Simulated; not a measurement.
# The valence band of Cs2HgSe2 as photoemission sees it

Wanted: projected DOS of Cs2HgSe2, weighted into photoemission and X-ray emission spectra, at several levels of theory.

Method: DFT, PBE, plane-wave PAW, default files, scalar-relativistic, in the first sound run; inputs show where later runs differ.

## (1) The starting structure

The structure is orthorhombic, space group Pbam (No. 55). The conventional cell has a = 8.185 Å, b = 10.330 Å, c = 4.711 Å, α = 90.00°, β = 90.00°, γ = 90.00°. Nearest to Hg lie 2 Se at 2.41 Å. Nearest to Cs lie 6 Se at 3.66 to 3.72 Å and 1 Cs at 3.87 Å. Se has 1 Hg at 2.41 Å and 6 Cs at 3.66 to 3.72 Å nearest. Farther neighbours and most contacts between anions are not listed.

## (2) The base run

The base run gives the projected DOS, from which the spectra are built. The DOS is taken on a denser mesh than the density.

File input.yaml:

```yaml
crystal:
  lattice:
    - [8.1849, 0.0, 0.0]
    - [0.0, 10.3302, 0.0]
    - [0.0, 0.0, 4.7112]
  atoms:
    - { symbol: Hg, position: [0.0, 0.0, 0.0] }
    - { symbol: Hg, position: [0.5, 0.5, 0.0] }
    - { symbol: Cs, position: [0.10778, 0.33311, 0.5] }
    - { symbol: Cs, position: [0.89222, 0.66689, 0.5] }
    - { symbol: Cs, position: [0.60778, 0.16689, 0.5] }
    - { symbol: Cs, position: [0.39222, 0.83311, 0.5] }
    - { symbol: Se, position: [0.26975, 0.09445, 0.0] }
    - { symbol: Se, position: [0.73025, 0.90555, 0.0] }
    - { symbol: Se, position: [0.76975, 0.40555, 0.0] }
    - { symbol: Se, position: [0.23025, 0.59445, 0.0] }
kpoints:
  mp_grid: { grid: [4, 4, 6] }
  band_path:
    path:
      - [0.0, 0.0, 0.0]
      - [0.5, 0.0, 0.0]
      - [0.5, 0.5, 0.0]
      - [0.0, 0.5, 0.0]
      - [0.0, 0.0, 0.0]
      - [0.0, 0.0, 0.5]
      - [0.5, 0.0, 0.5]
      - [0.5, 0.5, 0.5]
      - [0.0, 0.5, 0.5]
      - [0.0, 0.0, 0.5]
    npoints: 10
scf:
  occupations: { method: fermi_dirac, width: 0.02 }
  n_extra_bands: 24
hamiltonian:
  xc: pbe
  pseudopotentials: { kind: paw }
output:
  forces: true
  stress: true
  dos:
    projected: true
    de: 0.05
    e_range: [-28, 12]
    nscf_kmesh: { grid: [6, 4, 8] }
  fatbands: true
```

Run with:

```bash
dft run input.yaml --threads 4 --pin off --max-ram 8192MiB --backend cpu --events-out ev --progress --plain --runs-dir out
```

Numbers of over 12 decimals in the logs are rounded to 6 here.

What it wrote:

```text
scf.n_extra_bands = 24 over 70 filled bands (N_el = 140.0): the run solves 94 bands
Engine: dft, aarch64-unknown-linux-gnu
Pseudopotentials: kind: paw
Pseudopotential: Hg, paw, valence charge 20, recommended cutoff 420 eV (normal), Hg.paw
Pseudopotential: Cs, paw, valence charge 9, recommended cutoff 420 eV (normal), Cs.paw
Pseudopotential: Se, paw, valence charge 16, recommended cutoff 420 eV (normal), Se.paw
Functional definition: PBE
  parameter kappa = 0.804
  parameter beta = 0.066725
  exchange = pbe_x(kappa = kappa, mu = beta*pi^2/3)
  correlation = pbe_c(beta = beta)
Crystal: 10 atoms, lattice volume = 398.340 Å³
Basis set: ecut = 420 eV, 7743 PW (Γ), exchange–correlation on 120×144×64 points (8 copies of the dense FFT grid, shifted against one another)
Bands: 94, of which v1, the nominal top of the filled ones, is band 70 counted from 1 (69 counted from 0)
Symmetry: 8 space group operations
Space group: Pbam (ITA 55), of the structure as read, at distance tolerance 7.4e-5 Å
k-points: 36 of 96
Non-local potential: Hg, projectors of the file, l = 0: 3, l = 1: 2, l = 2: 2, l = 3: 1
Non-local potential: Cs, projectors of the file, l = 0: 3, l = 1: 2, l = 2: 2, l = 3: 2
Non-local potential: Se, projectors of the file, l = 0: 2, l = 1: 2, l = 2: 3, l = 3: 1
PAW form: soft (Blöchl's): semilocal exchange-correlation on the pseudo side does not see the compensation charge
PAW one-centre angular grid: Hg, 590 points (default); XC on 64 Gauss nodes
PAW one-centre angular grid: Cs, 194 points (default); XC on 64 Gauss nodes
PAW one-centre angular grid: Se, 590 points (default); XC on 64 Gauss nodes
Initial density: superposition of atomic densities (neutral atoms: chi_scale 0, normalization atom), corrected by the library's trained network
Initial wavefunctions: pseudopotential atomic-orbital guess
Functional: x = pbe(κ = 0.804, μ = 0.219515), c = pbe(β = 0.066725)
SCF iter   1: F=—  HF=-72195.091457 eV  |F-HF|=—  |Δ(HF+E_count)|=         —  Δρ=6.20e-4  dr2=1.14e-3  ethr=1.77e-3  ⟨swp⟩=7.1  Hψ=15034  notcnv=0  defer=265
preconditioner: auto → Resta (q_TF=auto, 2.292 Å⁻¹)  ε∞=3.1  [insulator: Δε(μ)=2.000 eV  Ē_g=11.195 eV  σ=0.020 eV  W_gap=1.00  n_scr=76 (ndim 8)  ℏωp=16.2 eV  f_vac=0.107  D(μ)=0.00/eV (n_scr^D=0)  ε∞_Penn≈3.1]
SCF iter   2: F=—  HF=-72195.094461 eV  |F-HF|=—  |Δ(HF+E_count)|=   3.00e-3  Δρ=4.04e-4  dr2=6.45e-4  ethr=8.14e-7  ⟨swp⟩=3.1  Hψ=7746  notcnv=0  defer=623
SCF iter   3: F=—  HF=-72195.094948 eV  |F-HF|=—  |Δ(HF+E_count)|=   4.88e-4  Δρ=1.42e-4  dr2=6.95e-5  ethr=4.61e-7  ⟨swp⟩=2.0  Hψ=4079  notcnv=0  defer=623
SCF iter   4: F=—  HF=-72195.095100 eV  |F-HF|=—  |Δ(HF+E_count)|=   1.52e-4  Δρ=4.35e-5  dr2=1.02e-5  ethr=4.97e-8  ⟨swp⟩=2.0  Hψ=4945  notcnv=0  defer=623
SCF iter   5: F=—  HF=-72195.095107 eV  |F-HF|=—  |Δ(HF+E_count)|=   6.50e-6  Δρ=2.59e-5  dr2=5.27e-6  ethr=7.29e-9  ⟨swp⟩=2.0  Hψ=4945  notcnv=0  defer=623
SCF iter   6: F=—  HF=-72195.095107 eV  |F-HF|=—  |Δ(HF+E_count)|=   1.10e-7  Δρ=8.76e-6  dr2=6.36e-7  ethr=3.76e-9  ⟨swp⟩=2.0  Hψ=4009  notcnv=0  defer=623
SCF iter   7: F=-72195.095107 eV  HF=-72195.095107 eV  |F-HF|=2.17e-8  |Δ(HF+E_count)|=   5.26e-8  Δρ=2.48e-6  dr2=4.35e-8  ethr=7.14e-11  ⟨swp⟩=11.4  Hψ=19328  notcnv=0
SCF 1 converged in 7 iterations: F = -72195.095107 eV  dr2 = 4.35e-8
  greatest PAW one-centre occupation: 1.000 electrons in one spin orbital (limit 2), on the Hg atom at site 1 (counted from 0), in its partial waves of l = 0
NSCF: frozen V_eff on 91 k-points
NSCF: frozen V_eff on 60 k-points
SCF converged after 7 iterations
Free energy (F): -72195.095107 eV
Harris-Foulkes:  -72195.095107 eV  (|F-HF|=2.17e-8)
Internal energy: -72195.095107 eV  (E = F + TS)
E sigma→0 (E₀):  -72195.095107 eV
Fermi energy:    6.287631 eV
--- Per-component energies (eV) ---
  E_band       = -2919.436482
  E_kinetic    = 2257.131183
  E_local      = -21440.067098  (includes V_loc(G=0)·N_el)
  E_nonlocal   = -2120.151562
  E_hartree    = 9950.538718
  E_xc         = -1559.571822
  E_vxc        = -1428.995120  (∫ρ·V_xc dr)
  E_paw        = -47799.814587  (= ΣΔE_a)
  E_vpaw       = -88.412973  (= ΣTr[D̂ρ^β])
  E_aug_tail   = -0.000538  (compensation charges beyond the density's cutoff)
  E_ewald      = -11483.159401
  E_smearing   = -0.000000  (= −TS)
  E_closure    = 0.000000  (closes the sum)
  Σ components = -72195.095107   (vs F -72195.095107, Δ=0.00e0)
--- Forces (eV/Å), atoms counted from 1 ---
  atom   1  Hg     0.00000000     0.00000000     0.00000000
  atom   2  Hg     0.00000000     0.00000000     0.00000000
  atom   3  Cs     0.00625484    -0.01043178     0.00000000
  atom   4  Cs    -0.00625484     0.01043178     0.00000000
  atom   5  Cs     0.00625484     0.01043178     0.00000000
  atom   6  Cs    -0.00625484    -0.01043178     0.00000000
  atom   7  Se     0.37096638     0.16138920     0.00000000
  atom   8  Se    -0.37096638    -0.16138920     0.00000000
  atom   9  Se     0.37096638    -0.16138920     0.00000000
  atom  10  Se    -0.37096638     0.16138920     0.00000000
  max |Σ_I F_I| component: 5.55e-17 eV/Å
--- Stress (GPa, compression-positive) ---
        2.494560       0.000000       0.000000
        0.000000       1.442099       0.000000
        0.000000       0.000000       1.210941
  P = ⅓ Tr σ = 1.7159 GPa (17.159 kbar)
--- Band table (eV; the first three rows and the last of 36) ---
  k-point 0: bands = [... 66 lower, 4.9180, 5.0729, 5.1981, 5.2330, 7.2646, 8.1194, 8.3836, 8.9608, ... 20 higher]
  k-point 1: bands = [... 66 lower, 4.7600, 4.9258, 5.0625, 5.0746, 7.4921, 8.2019, 8.2304, 9.0482, ... 20 higher]
  k-point 2: bands = [... 66 lower, 4.6684, 4.8039, 4.8098, 4.8282, 7.8329, 8.0874, 8.2592, 8.5884, ... 20 higher]
  k-point 35: bands = [... 66 lower, 4.5827, 4.5827, 5.1596, 5.1596, 7.6587, 7.6587, 8.4363, 8.4363, ... 20 higher]
```

It took 88 s on 4 threads of Arm Neoverse V2, shared host; peak memory 2.1 GiB.

Numbers from this step:

- free energy: -72195.0951 eV
- Fermi energy: 6.288 eV
- symmetry operations: 8
- pressure: 1.716 GPa
- gap on the k-mesh: 2.005 eV
- zero of energy: valence-band maximum
- share of occupied states in no projected shell: 0.0088 of the occupied states in the window
- gap on the path: 1.998 eV
- least direct gap on the path: 2.032 eV
- valence top on path: 0.006 eV

Electronic bands along the path, in eV, zero at the valence-band maximum; v1 is the highest filled band, c1 the lowest empty one:

| point | v4 | v3 | v2 | v1 | c1 | c2 | c3 | c4 |
| --- | --- | --- | --- | --- | --- | --- | --- | --- |
| Γ | -0.34 | -0.19 | -0.06 | -0.03 | 2.00 | 2.86 | 3.12 | 3.70 |
| halfway | -0.23 | -0.14 | -0.04 | 0.00 | 2.41 | 2.64 | 3.10 | 3.54 |
| X | -0.10 | -0.10 | 0.00 | 0.00 | 2.59 | 2.59 | 3.36 | 3.36 |
| halfway | -0.15 | -0.15 | -0.01 | -0.01 | 2.69 | 2.69 | 3.23 | 3.23 |
| S | -0.21 | -0.21 | -0.02 | -0.02 | 2.94 | 2.94 | 2.96 | 2.96 |
| halfway | -0.29 | -0.29 | -0.03 | -0.03 | 2.63 | 2.63 | 3.27 | 3.27 |
| Y | -0.51 | -0.51 | -0.04 | -0.04 | 2.48 | 2.48 | 3.46 | 3.46 |
| halfway | -0.40 | -0.28 | -0.05 | -0.03 | 2.14 | 2.89 | 3.06 | 3.69 |
| Γ | -0.34 | -0.19 | -0.06 | -0.03 | 2.00 | 2.86 | 3.12 | 3.70 |
| halfway | -0.57 | -0.47 | -0.33 | -0.32 | 2.41 | 2.88 | 2.98 | 3.72 |
| Z | -0.70 | -0.58 | -0.54 | -0.31 | 2.80 | 2.83 | 2.86 | 3.00 |
| halfway | -0.59 | -0.56 | -0.35 | -0.13 | 2.54 | 2.56 | 2.67 | 2.95 |
| U | -0.59 | -0.59 | -0.10 | -0.10 | 2.44 | 2.44 | 2.68 | 2.68 |
| halfway | -0.63 | -0.63 | -0.10 | -0.10 | 2.42 | 2.42 | 2.87 | 2.87 |
| R | -0.68 | -0.68 | -0.10 | -0.10 | 2.40 | 2.40 | 3.18 | 3.18 |
| halfway | -0.63 | -0.63 | -0.23 | -0.23 | 2.59 | 2.59 | 2.98 | 2.98 |
| T | -0.58 | -0.58 | -0.41 | -0.41 | 2.82 | 2.82 | 2.95 | 2.95 |
| halfway | -0.59 | -0.56 | -0.55 | -0.33 | 2.80 | 2.81 | 2.83 | 3.22 |
| Z | -0.70 | -0.58 | -0.54 | -0.31 | 2.80 | 2.83 | 2.86 | 3.00 |

Of the projections kept (Hg s, Hg d, Cs s, Cs p, Se s, Se p, not projected), the largest for each band there; the rest of the weight can lie on other orbitals:

| point | v4 | v3 | v2 | v1 | c1 | c2 | c3 | c4 |
| --- | --- | --- | --- | --- | --- | --- | --- | --- |
| Γ | Se p 0.94 | Se p 0.93 | Se p 0.95 | Se p 0.95 | Cs s 0.37 | not projected 0.98 | Se p 0.44 | Cs s 0.42 |
| X | Se p 0.93 | Se p 0.93 | Se p 0.94 | Se p 0.94 | not projected 0.35 | not projected 0.35 | not projected 0.59 | not projected 0.59 |
| S | Se p 0.88 | Se p 0.88 | Se p 0.94 | Se p 0.94 | not projected 0.72 | not projected 0.72 | Se p 0.44 | Se p 0.44 |
| Y | Se p 0.86 | Se p 0.86 | Se p 0.94 | Se p 0.94 | Se p 0.36 | Se p 0.36 | not projected 0.69 | not projected 0.69 |
| Γ | Se p 0.94 | Se p 0.93 | Se p 0.95 | Se p 0.95 | Cs s 0.37 | not projected 0.98 | Se p 0.44 | Cs s 0.42 |
| Z | Se p 0.92 | Se p 0.89 | Se p 0.89 | Se p 0.92 | not projected 0.60 | not projected 0.94 | Se p 0.46 | not projected 0.95 |

The DOS has structure finer than the step of the table below, so its rows give means over 1 eV, whole bins alone (the curve runs from -22.4 to 6.66 eV). Peaks (eV: height): total -20.8: 40, -7.7: 48.6, -6.5: 110, -6.1: 60.2; Cs 5p -8.1: 31.5, -7.9: 38.7, -7.7: 46.5, -7.4: 38.6; Se 4p -1.6: 16.0, -1.0: 14.5, -0.5: 13.2, -0.1: 16.1; Hg 5d -6.5: 96.3, -6.1: 59.9; Se 4s -11.8: 15.6, -11.1: 29.4, -6.5: 4.47.

* holds the states left over by the projection beside any projected weight of its own, shared among the starred shells. DOS against E, zero at the valence-band maximum; means over each step; 7 of 10 lines; values in states/eV/cell:

```
E (eV)  total    Cs 5p   Se 4p    Hg 5d    Se 4s    Hg 6s    Cs 6s
   -21   8.00  0.00208  0.0381   3.0e-4  0.00148  0.00219    0.166
   -20      0        0       0        0        0        0        0
   -19      0        0       0        0        0        0        0
   -18      0        0       0        0        0        0        0
   -17      0        0       0        0        0        0        0
   -16      0        0       0        0        0        0        0
   -15      0        0       0        0        0        0        0
   -14      0        0       0        0        0        0        0
   -13      0        0       0        0        0        0        0
   -12   4.00   0.0487  0.0470    0.453     2.98    0.314    0.151
   -11   4.00   0.0846  0.0161  0.00137     3.67  0.00173    0.200
   -10      0        0       0        0        0        0        0
    -9      0        0       0        0        0        0        0
    -8   20.7     19.7   0.399    0.324    0.102   0.0175    0.112
    -7   11.7     3.50   0.419     7.31    0.366  0.00590   0.0448
    -6   11.7    0.168   0.173     11.2    0.169  0.00351   0.0111
    -5      0        0       0        0        0        0        0
    -4   3.75        0    1.21    0.256    0.176     1.95   0.0764
    -3  0.253        0  0.0842   0.0182   0.0118    0.134  0.00159
    -2   3.68        0    3.36  0.00418   0.0130  0.00447    0.128
    -1   9.47        0    8.31   0.0596   0.0282   0.0137    0.490
     0   6.85        0    6.28    0.181  0.00657  0.00704    0.103
     1      0        0       0        0        0        0        0
     2  0.738        0   0.206   0.0218   0.0472   0.0671    0.197
     3   6.73        0    1.47    0.121    0.167    0.745    0.997
     4   4.81        0   0.526   0.0312   0.0457    0.310    0.498
     5   9.53        0   0.249   0.0105   0.0943   0.0977     1.48
     6   12.4        0   0.329   0.0114   0.0446    0.156     1.07
```

This run's widths, added to any smearing of the DOS itself: Gaussian 0.15 eV, Lorentzian 0.2 eV plus 0.05 an eV of depth. Intensity against binding energy, zero at the valence-band maximum; values in % of the maximum within 13 eV:

```csv
binding energy (eV),21.2 eV,40.8 eV,1486.7 eV,9251.7 eV
-1,0.903,0.331,0.730,0.613
0,16.8,3.42,10.8,6.31
1,25.8,4.03,15.8,9.09
2,5.45,1.28,3.74,2.62
3,1.71,1.29,2.22,2.83
4,3.58,3.08,5.60,8.37
5,2.59,5.40,6.00,6.44
6,12.2,57.9,56.9,56.2
7,25.4,28.7,35.5,39.7
8,85.3,18.4,47.3,65.1
9,8.96,2.97,6.32,8.61
10,2.66,1.37,3.37,5.27
11,-,1.88,10.5,20.4
12,-,2.77,9.63,17.9
13,-,0.609,1.83,3.26
14,-,0.325,0.888,1.57
15,-,0.224,0.625,1.15
16,-,0.171,0.546,1.10
17,-,0.140,0.582,1.30
18,-,0.124,0.784,1.94
19,-,0.129,1.46,3.89
20,-,0.215,4.49,12.5
21,-,0.474,12.8,36.0
22,-,0.160,3.32,9.26
```

Maxima picked by a test of local sharpness, so broad peaks and shoulders can be missing; peaks within 0.45 eV of a curve's cut are left out. Valence peaks, by row:

```
photon energy (eV)  binding energy (eV)  height (% of the maximum within 13 eV)  main shell  its share (%)
              21.2                 7.77                                     100       Cs 5p          98.14
              21.2                 6.52                                   24.07       Hg 5d          49.41
              21.2                 3.72                                   6.384       Se 4p          76.94
              21.2                 1.62                                   20.26       Se 4p          97.75
              21.2               0.9697                                   26.46       Se 4p          98.31
              21.2               0.2697                                   30.74       Se 4p          98.23
              40.8                 7.72                                   22.26       Cs 5p          67.74
              40.8                 6.47                                     100       Hg 5d          98.12
              40.8                 3.72                                   4.331       Hg 5d          80.91
              40.8               0.2697                                   6.052       Se 4p          64.61
              1487                20.92                                   13.17       Cs 5s          98.72
              1487                11.72                                    12.6       Se 4s          74.33
              1487                11.22                                   12.69       Se 4s          83.87
              1487                 7.77                                   55.92       Cs 5p          86.62
              1487                 6.47                                     100       Hg 5d           92.4
              1487                 3.72                                   9.553       Hg 5d          34.54
              1487                 1.62                                   12.36       Se 4p          92.36
              1487               0.9697                                   16.13       Se 4p          93.01
              1487               0.2697                                   19.67       Se 4p           88.5
              9252                20.92                                   37.09       Cs 5s          99.37
              9252                11.72                                   23.61       Se 4s          82.63
              9252                11.22                                   24.85       Se 4s          89.23
              9252                 7.77                                   76.71       Cs 5p          90.02
              9252                 6.47                                     100       Hg 5d           88.9
              9252                 3.72                                    15.6       Hg 6s          56.21
              9252                 1.62                                   7.174       Se 4p          79.96
              9252               0.9697                                   9.269       Se 4p          81.31
              9252               0.2697                                   11.29       Se 4p          77.49
```

Shapes are the site's partial DOS without matrix elements, which overweights lines from ligand s bands. Table of intensity by emission energy less the core level's binding energy, zero at the valence-band maximum; read off at these points; values in % of the unpolarised maximum:

| emission energy less the core level's binding energy (eV) | Se K-beta valence | Se K-beta valence, E along x | Se K-beta valence, E along y | Se K-beta valence, E along z | Se L3-N1 |
| --- | --- | --- | --- | --- | --- |
| -22.0 | 0.594 | 0.556 | 0.605 | 0.621 | 0.737 |
| -21.0 | 0.691 | 0.644 | 0.706 | 0.723 | 0.903 |
| -20.0 | 0.718 | 0.684 | 0.730 | 0.741 | 1.11 |
| -19.0 | 0.733 | 0.720 | 0.737 | 0.741 | 1.41 |
| -18.0 | 0.786 | 0.792 | 0.783 | 0.782 | 1.86 |
| -17.0 | 0.876 | 0.903 | 0.866 | 0.860 | 2.58 |
| -16.0 | 1.00 | 1.06 | 0.983 | 0.969 | 3.82 |
| -15.0 | 1.18 | 1.28 | 1.14 | 1.11 | 6.24 |
| -14.0 | 1.42 | 1.61 | 1.35 | 1.30 | 12.0 |
| -13.0 | 1.78 | 2.14 | 1.65 | 1.56 | 30.1 |
| -12.0 | 2.28 | 2.87 | 2.07 | 1.91 | 81.5 |
| -11.0 | 2.83 | 3.48 | 2.60 | 2.42 | 88.6 |
| -10.0 | 3.68 | 4.33 | 3.43 | 3.27 | 34.2 |
| -9.0 | 5.34 | 6.27 | 4.98 | 4.76 | 14.4 |
| -8.0 | 7.83 | 9.50 | 7.26 | 6.73 | 10.7 |
| -7.0 | 10.1 | 13.1 | 9.15 | 8.12 | 12.9 |
| -6.0 | 11.9 | 16.0 | 10.6 | 9.17 | 10.5 |
| -5.0 | 15.6 | 21.8 | 13.5 | 11.3 | 5.00 |
| -4.0 | 24.5 | 35.3 | 20.9 | 17.1 | 5.65 |
| -3.0 | 38.3 | 48.8 | 34.9 | 31.1 | 3.89 |
| -2.0 | 67.9 | 71.2 | 67.1 | 65.3 | 2.20 |
| -1.5 | 86.3 | 76.6 | 89.9 | 92.3 | 2.12 |
| -1.0 | 98.4 | 70.6 | 108 | 117 | 1.95 |
| -0.7 | 99.7 | 63.4 | 112 | 124 | 1.75 |
| -0.6 | 99.0 | 60.7 | 111 | 125 | 1.67 |
| -0.5 | 97.6 | 58.0 | 110 | 124 | 1.59 |
| 0.0 | 82.6 | 44.0 | 95.0 | 109 | 1.22 |
| 1.0 | 41.9 | 22.2 | 48.2 | 55.3 | 0.778 |

Sums over each group's atoms; left-over states aren't shared out by site. Site centres, by row:

```csv
group,element,shell,occupied states,centre of occupied part (eV),centre up to the window's top (eV)
Hg1,Hg,6s,2.454,-4.763,-1.727
Hg1,Hg,5d,19.76,-6.417,-6.321
Cs3,Cs,5s,7.789,-20.9,-20.9
Cs3,Cs,6s,1.484,-6.606,1.768
Cs3,Cs,5p,23.49,-7.786,-7.786
Se7,Se,4s,7.524,-10.79,-10.05
Se7,Se,4p,20.34,-1.38,-0.7637
```

Shapes are the site's partial DOS without matrix elements, which overweights lines from ligand s bands. Emission peaks, by row:

| line | energy (eV) | height (%) |
| --- | --- | --- |
| Se K-beta valence | -0.7697 | 100 |
| Se K-beta valence, E along x | -1.52 | 76.73 |
| Se K-beta valence, E along y | -0.6697 | 111.8 |
| Se K-beta valence, E along z | -0.5697 | 124.9 |
| Se L3-N1 | -11.42 | 100 |
| Se L3-N1 | -6.62 | 13.87 |
| Se L3-N1 | -3.77 | 5.822 |

Recipe: projected DOS times atomic cross section and asymmetry factor (linear light, 0° from the polarisation), occupied states only, Fermi edge at 300 K, a Lorentzian width of 0.2 eV growing by 0.05 eV per eV of binding energy, and a resolution of 0.15 eV. Curves are cut 10 eV under the photon energy, above any shell that the free atom's threshold puts out of reach, or at the lower edge of the window: 10.2 eV at 21.2 eV, 22.5 eV at 40.8 eV, 22.5 eV at 1486.7 eV and 22.5 eV at 9251.7 eV. A star in tables and legends marks shells that hold the states left over by the projection (0.9 % of the filled ones), a stand-in for orbitals that the files don't project on. Matrix elements of the solid and inelastic losses aren't modelled, nor non-dipole terms, which matter above 3 keV.

Share of each shell in the spectrum's area (%), by photon energy:

```csv
shell,21.2 eV,40.8 eV,1486.7 eV,9251.7 eV
Hg 6s,0.1,0.0,0.8,2.3
Hg 5d,7.3,80.0,43.8,32.0
Cs 5s,0.0,0.5,9.6,20.7
Cs 5p,64.5,13.4,24.8,26.8
Se 4s,0.0,1.1,8.3,13.1
Se 4p,27.9,4.8,12.5,4.8
```

At this level the gap is 2.00 eV on the path.

(Continued in part 2 of 2.)

[Logs are printed without paths, hosts, clocks, repeated set-up lines and the standing remarks that a program may print on its own settings, such as how far it seeks lower states.]

[Hosts, paths, dates, database ids (printed as entryN), source tags and the programs' standing remarks are cut or masked in the printed files.]

[Maps of the electrostatic potential energy from the program leave out the sawtooth potential of an applied field or a dipole correction, so their vacuum need not be flat; work functions include it.]

[Peak lists hold at most the 14 tallest peaks of each spectrum; further lines can be left out.]
